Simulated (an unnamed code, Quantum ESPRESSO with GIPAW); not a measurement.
# NaOH: telling polymorphs apart by 1H NMR

All values are calculated: GIPAW with PBEsol, plane-wave PAW files from pslibrary 1.0.0 recipes, without spin-orbit coupling (Quantum ESPRESSO with GIPAW, a patched development version). To turn shieldings into shifts, lines fitted to measured solids are used. 1H: δ = (29.71 − σ) / 1.204, zero at TMS, fitted to 11 measured values, from Ca(BH4)2, Ca(OH)2, CsH2PO4, LiBH4, LiH, MgH2, NaH, NaOH and NH4H2PO4, with a scatter of 0.61 ppm r.m.s., with σ taken with the shape term of a sphere. Kinds of site that fitted badly were split off after the misses were seen, so the scatter is that of the points kept. Spans are on the shift scale, from tensors without the shape term.

Some cells are computed entries of the Materials Project and may be hypothetical forms.

3 structures of NaOH from crystal databases, some of which may be hypothetical or stable only far from ambient conditions:

```
form  space group  atoms in the primitive cell     its edges (Å)       geometry                                                          H sites
   A       P2_1/m                            6  3.35, 3.44, 5.86  atoms relaxed                                             bound to O (2 atoms)
   B       P4/nmm                            6  4.41, 4.41, 3.22  atoms relaxed                      bound to O, H bond to O at 2.24 Å (2 atoms)
   C           Cm                            6  5.97, 5.97, 3.35  atoms relaxed  bound to O, H bond to O at 2.23 Å (1 atom); bound to O (1 atom)
```

One of them gives these 1H lines:

```
δ_iso (ppm)  relative area  span (ppm)
      -1.05              1       17.15
      -3.11              1       11.72
```

Simulated spectrum: 1H MAS at 62.5 kHz, 9.4 T (400.2 MHz), lines broadened by 0.5 ppm; rigid lattice, with dipolar and J couplings left out. Its lines over 1.5 % of the strongest:

```
δ (ppm)  area
  -1.05  1.00
  -3.11  1.00
```

Q: Which of the structures gives this set of lines?

Form C (Cm). The calculated lines of all forms:

```
form  δ_iso (ppm)  relative area  span (ppm)
   A        -2.98              1       14.77
   B        -1.31              1       16.59
   C        -1.05              1       17.15
   C        -3.11              1       11.72
```

What tells it apart: from A, the number of sites (2 against 1); from B, the number of sites (2 against 1).

Wall times in the study that this comes from, which may hold more runs than are used here (NaHO, 6 atoms), on shared hosts:

| program | run | level | k-mesh | cutoff | hardware | wall time |
| --- | --- | --- | --- | --- | --- | --- |
| unnamed code | SCF and fields at the nuclei | PBEsol | 5×5×5 | 420 eV | 4 threads of Arm Neoverse V2 | 1.3 s |
| unnamed code | SCF and fields at the nuclei | PBEsol | 5×5×7 | 420 eV | 4 threads of AMD EPYC 7R43 (Zen 3) | 0.63 s |
| unnamed code | SCF and fields at the nuclei | PBEsol | 5×5×3 | 420 eV | 2 threads of Arm Neoverse V2 | 1.3 s |

Each time is that of one step. Some steps read the files of earlier runs, which need not all be listed here.

[Logs are printed without paths, hosts, clocks, repeated set-up lines and the standing remarks that a program may print on its own settings, such as how far it seeks lower states.]

[Hosts, paths, dates, database ids (printed as entryN), source tags and the programs' standing remarks are cut or masked in the printed files.]

[This study's Quantum ESPRESSO runs used a patched development version (8.0dev).]
